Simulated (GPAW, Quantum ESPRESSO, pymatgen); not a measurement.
## How much do settings move the PBEsol cell of HfV2?

A determination of HfV2 (Journal of the Less-Common Metals 15 13 1968; from the Crystallography Open Database) has the symmetry Fd-3m by its coordinates and, in the standard setting, a = 7.3980 Å; the temperature isn't stated. Of 2 other database entries left by a screen for date, conditions and known doubts (one for each paper, copies merged, outliers from papers on other subjects dropped), 2 agree within 0.3 % on the edges; their volumes differ by -0.5 to +0.6 %. The runs start from another database entry of the same phase, one of these (a = 7.3870 Å). The calculations give a static lattice, without the thermal and zero-point expansion that the measured cell holds, so a cell somewhat smaller than measured can be the better one. Before PBEsol is judged against this, how far do numerical settings move its result?

Calculated with Quantum ESPRESSO 7.5; plane-wave DFT, scalar-relativistic, without spin-orbit coupling; levels PBEsol and rev-vdW-DF2, program as each step says.

Most raw output is cut from this account.

### 1. Starting point

It takes space group Fd-3m (No. 227, cubic). The conventional cell has a = 7.387 Å, b = 7.387 Å, c = 7.387 Å, α = 90.00°, β = 90.00°, γ = 90.00°. Nearest to Hf lie 12 V at 3.06 Å and 4 Hf at 3.20 Å. V has 6 V at 2.61 Å and 6 Hf at 3.06 Å nearest. Farther neighbours are not listed.

### 2. PBEsol, the base run (Quantum ESPRESSO, GBRV 1.5 ultrasoft)

The work starts with PBEsol at the base settings of this series. The cutoff is 544 eV.

The input, pw.in:

```
&control
  calculation = 'vc-relax'
  pseudo_dir = './'
  outdir = './tmp'
  disk_io = 'none'
  tstress = .true.
  tprnfor = .true.
  forc_conv_thr = 3.89e-04
  etot_conv_thr = 1.0e-4
  nstep = 60
/
&system
  ibrav = 0
  nat = 6
  ntyp = 2
  ecutwfc = 40
  ecutrho = 240
  occupations = 'smearing'
  smearing = 'fd'
  degauss = 0.00367
  nspin = 2
  starting_magnetization(2) = 0.40
/
&electrons
  conv_thr = 3.0e-08
  mixing_beta = 0.4
  electron_maxstep = 120
/
&ions
/
&cell
  press_conv_thr = 0.15
/
ATOMIC_SPECIES
  Hf 178.490 hf_pbesol_v1.uspp.F.UPF
  V 50.941 v_pbesol_v1.4.uspp.F.UPF
CELL_PARAMETERS angstrom
  0.00000000 3.69350000 3.69350000
  3.69350000 0.00000000 3.69350000
  3.69350000 3.69350000 0.00000000
ATOMIC_POSITIONS crystal
  Hf 0.00000000 0.00000000 0.00000000
  Hf 0.25000000 0.25000000 0.25000000
  V 0.62500000 0.62500000 0.62500000
  V 0.12500000 0.62500000 0.62500000
  V 0.62500000 0.62500000 0.12500000
  V 0.62500000 0.12500000 0.62500000
K_POINTS automatic
  8 8 8 0 0 0
```

Command:

```sh
> OMP_NUM_THREADS=1 mpirun -n 8 pw.x -nk 8 -in pw.in > pw.x.log
```

Elapsed: 3.8 min, on 8 MPI ranks of Arm Neoverse V2, shared host; peak memory 1.3 GiB; 30 min of CPU time.

The steps of the relaxation:

| step | energy less that of the first step (eV) | largest force (eV/Å) | volume (Å³) |
| --- | --- | --- | --- |
| 1 | 0.0000 | 0.0000 | 100.77 |
| 2 | -0.1954 | 0.0000 | 95.94 |
| 3 | -0.2144 | 0.0000 | 93.81 |
| 4 | -0.2146 | 0.0000 | 93.99 |
| 5 | -0.2018 | 0.0000 | 93.99 |

| conventional cell, symmetrised | before | after | change |
| --- | --- | --- | --- |
| a (Å) | 7.387 | 7.217 | -2.3 % |
| b (Å) | 7.387 | 7.217 | -2.3 % |
| c (Å) | 7.387 | 7.217 | -2.3 % |
| volume (Å³/atom) | 16.80 | 15.67 | -6.7 % |

The relaxed structure:

```cif
data_structure
_symmetry_space_group_name_H-M 'P 1'
_symmetry_Int_Tables_number 1
_cell_length_a 5.1035
_cell_length_b 5.1035
_cell_length_c 5.1035
_cell_angle_alpha 60.000
_cell_angle_beta 60.000
_cell_angle_gamma 60.000
_cell_volume 93.99
loop_
_atom_site_label
_atom_site_type_symbol
_atom_site_fract_x
_atom_site_fract_y
_atom_site_fract_z
_atom_site_occupancy
Hf1 Hf 0.00000 0.00000 0.00000 1
Hf2 Hf 0.25000 0.25000 0.25000 1
V3 V 0.62500 0.62500 0.62500 1
V4 V 0.12500 0.62500 0.62500 1
V5 V 0.62500 0.62500 0.12500 1
V6 V 0.62500 0.12500 0.62500 1
```

Quantum ESPRESSO ends a cell relaxation with one calculation on a basis chosen anew, whose energy isn't comparable with those of the walk. The program keeps the symmetry of the start, so no distortion to lower symmetry was tested.

Conventional cell: a = 7.2174 Å (-2.44 %); volume 15.665 Å³ an atom; the starting moments died out.

PBEsol: volume error -7.1 %.

### 3. PBEsol, k-mesh 4×4×4

This run takes the base input with another k-mesh, to see whether the cell has converged in Brillouin-zone sampling.

pw.in: that of step 2 with these lines changed.

```diff
@@ -48,2 +48,2 @@
 K_POINTS automatic
-  8 8 8 0 0 0
+  4 4 4 0 0 0
```

Wall time 87 s (8 MPI ranks); peak memory 1.2 GiB; 12 min of CPU time.

Conventional cell: a = 7.2193 Å (-2.42 %); volume 15.677 Å³ an atom; total moment 0.46 μB a primitive cell.

PBEsol, k-mesh 4×4×4: volume error -7.1 %, against -7.1 % for PBEsol; the edges move by 0.03 % at most. The moment changes too, from 0.00 to 0.46 μB, and moment and volume are coupled.

### 4. PBEsol, cutoff 735 eV

This run takes the base input with another plane-wave cutoff, for wavefunctions and density alike. Stress converges more slowly with the basis than energy does, so cells feel a low cutoff first.

pw.in: that of step 3 with these lines changed.

```diff
@@ -15,4 +15,4 @@
   ntyp = 2
-  ecutwfc = 40
-  ecutrho = 240
+  ecutwfc = 54
+  ecutrho = 324
   occupations = 'smearing'
@@ -48,2 +48,2 @@
 K_POINTS automatic
-  4 4 4 0 0 0
+  8 8 8 0 0 0
```

The job ended after 6.9 min (8 MPI ranks; peak memory 1.6 GiB; 55 min of CPU time).

Conventional cell: a = 7.2216 Å (-2.38 %); volume 15.692 Å³ an atom; the starting moments died out.

PBEsol, cutoff 735 eV: volume error -7.0 %, against -7.1 % for PBEsol; the edges move by 0.06 % at most.

### 5. PBEsol, k-mesh 6×6×6

pw.in: that of step 4 with these lines changed.

```diff
@@ -15,4 +15,4 @@
   ntyp = 2
-  ecutwfc = 54
-  ecutrho = 324
+  ecutwfc = 40
+  ecutrho = 240
   occupations = 'smearing'
@@ -48,2 +48,2 @@
 K_POINTS automatic
-  8 8 8 0 0 0
+  6 6 6 0 0 0
```

The job ended after 2.2 min (8 MPI ranks; peak memory 1.2 GiB).

Conventional cell: a = 7.2189 Å (-2.42 %); volume 15.675 Å³ an atom; the starting moments died out.

PBEsol, k-mesh 6×6×6: volume error -7.1 %, against -7.1 % for PBEsol; the edges move by 0.02 % at most.

### 6. PBEsol, k-mesh 10×10×10

pw.in: that of step 5 with these lines changed.

```diff
@@ -48,2 +48,2 @@
 K_POINTS automatic
-  6 6 6 0 0 0
+  10 10 10 0 0 0
```

Elapsed: 5.4 min, on 8 MPI ranks; peak memory 1.4 GiB.

Conventional cell: a = 7.2174 Å (-2.44 %); volume 15.665 Å³ an atom; the starting moments died out.

PBEsol, k-mesh 10×10×10: volume error -7.1 %, against -7.1 % for PBEsol; the edges move by 0.00 % at most.

### 7. rev-vdW-DF2

The next run changes the settings shown in the input.

pw.in: that of step 6 with these lines changed.

```diff
@@ -20,2 +20,3 @@
   degauss = 0.00367
+  input_dft = 'vdw-df2-b86r'
   nspin = 2
@@ -34,4 +35,4 @@
 ATOMIC_SPECIES
-  Hf 178.490 hf_pbesol_v1.uspp.F.UPF
-  V 50.941 v_pbesol_v1.4.uspp.F.UPF
+  Hf 178.490 hf_pbe_v1.uspp.F.UPF
+  V 50.941 v_pbe_v1.4.uspp.F.UPF
 CELL_PARAMETERS angstrom
@@ -48,2 +49,2 @@
 K_POINTS automatic
-  10 10 10 0 0 0
+  8 8 8 0 0 0
```

The job ended after 84 s (8 MPI ranks; peak memory 1.8 GiB).

The run was cut off at its time limit.

The time limit ended the run. More cores or a longer limit might finish it.

### 8. All runs together

| run | Δa (%) | ΔV (%) | wall time |
| --- | --- | --- | --- |
| PBEsol | -2.44 | -7.1 | 3.8 min |
| PBEsol, k-mesh 4×4×4 | -2.42 | -7.1 | 87 s |
| PBEsol, cutoff 735 eV | -2.38 | -7.0 | 6.9 min |
| PBEsol, k-mesh 6×6×6 | -2.42 | -7.1 | 2.2 min |
| PBEsol, k-mesh 10×10×10 | -2.44 | -7.1 | 5.4 min |

Quantum ESPRESSO times are on 8 MPI ranks of Arm Neoverse V2, shared host.

### 9. Results

```json
{
 "measured volume": "16.871 Å³ an atom",
 "PBEsol, base settings": "15.665 Å³ an atom (-7.1 %)",
 "range over the runs of the table": "-7.1 to -7.0 %"
}
```

Among the runs of the table, settings move the PBEsol volume by 0.2 points at most (PBEsol, cutoff 735 eV) and single edges by 0.06 %, against a volume error of -7.1 % in the base run. A denser mesh and a higher cutoff move no edge by more than 0.06 %. Thermal and zero-point motion add to the measured volume, from a few tenths of a percent in stiff or open networks to a few percent in soft salts, soft metals and crystals of the lightest elements. A static lattice lacks it, so the fair target lies below the measured volume, by an amount that wasn't calculated. The other entries differ from the reference by up to 0.6 % in volume. No run shown here has spin-orbit coupling, which can matter for elements this heavy. The series held 10 more runs that this account leaves out, of which 2 used unsound settings on purpose and 1 other didn't finish. Their results may lie outside the ranges given here.

[Logs are printed without paths, hosts, clocks, repeated set-up lines and the standing remarks that a program may print on its own settings, such as how far it seeks lower states.]

[Hosts, paths, dates, database ids (printed as entryN), source tags and the programs' standing remarks are cut or masked in the printed files.]

[Quantum ESPRESSO's closing line is left out.]
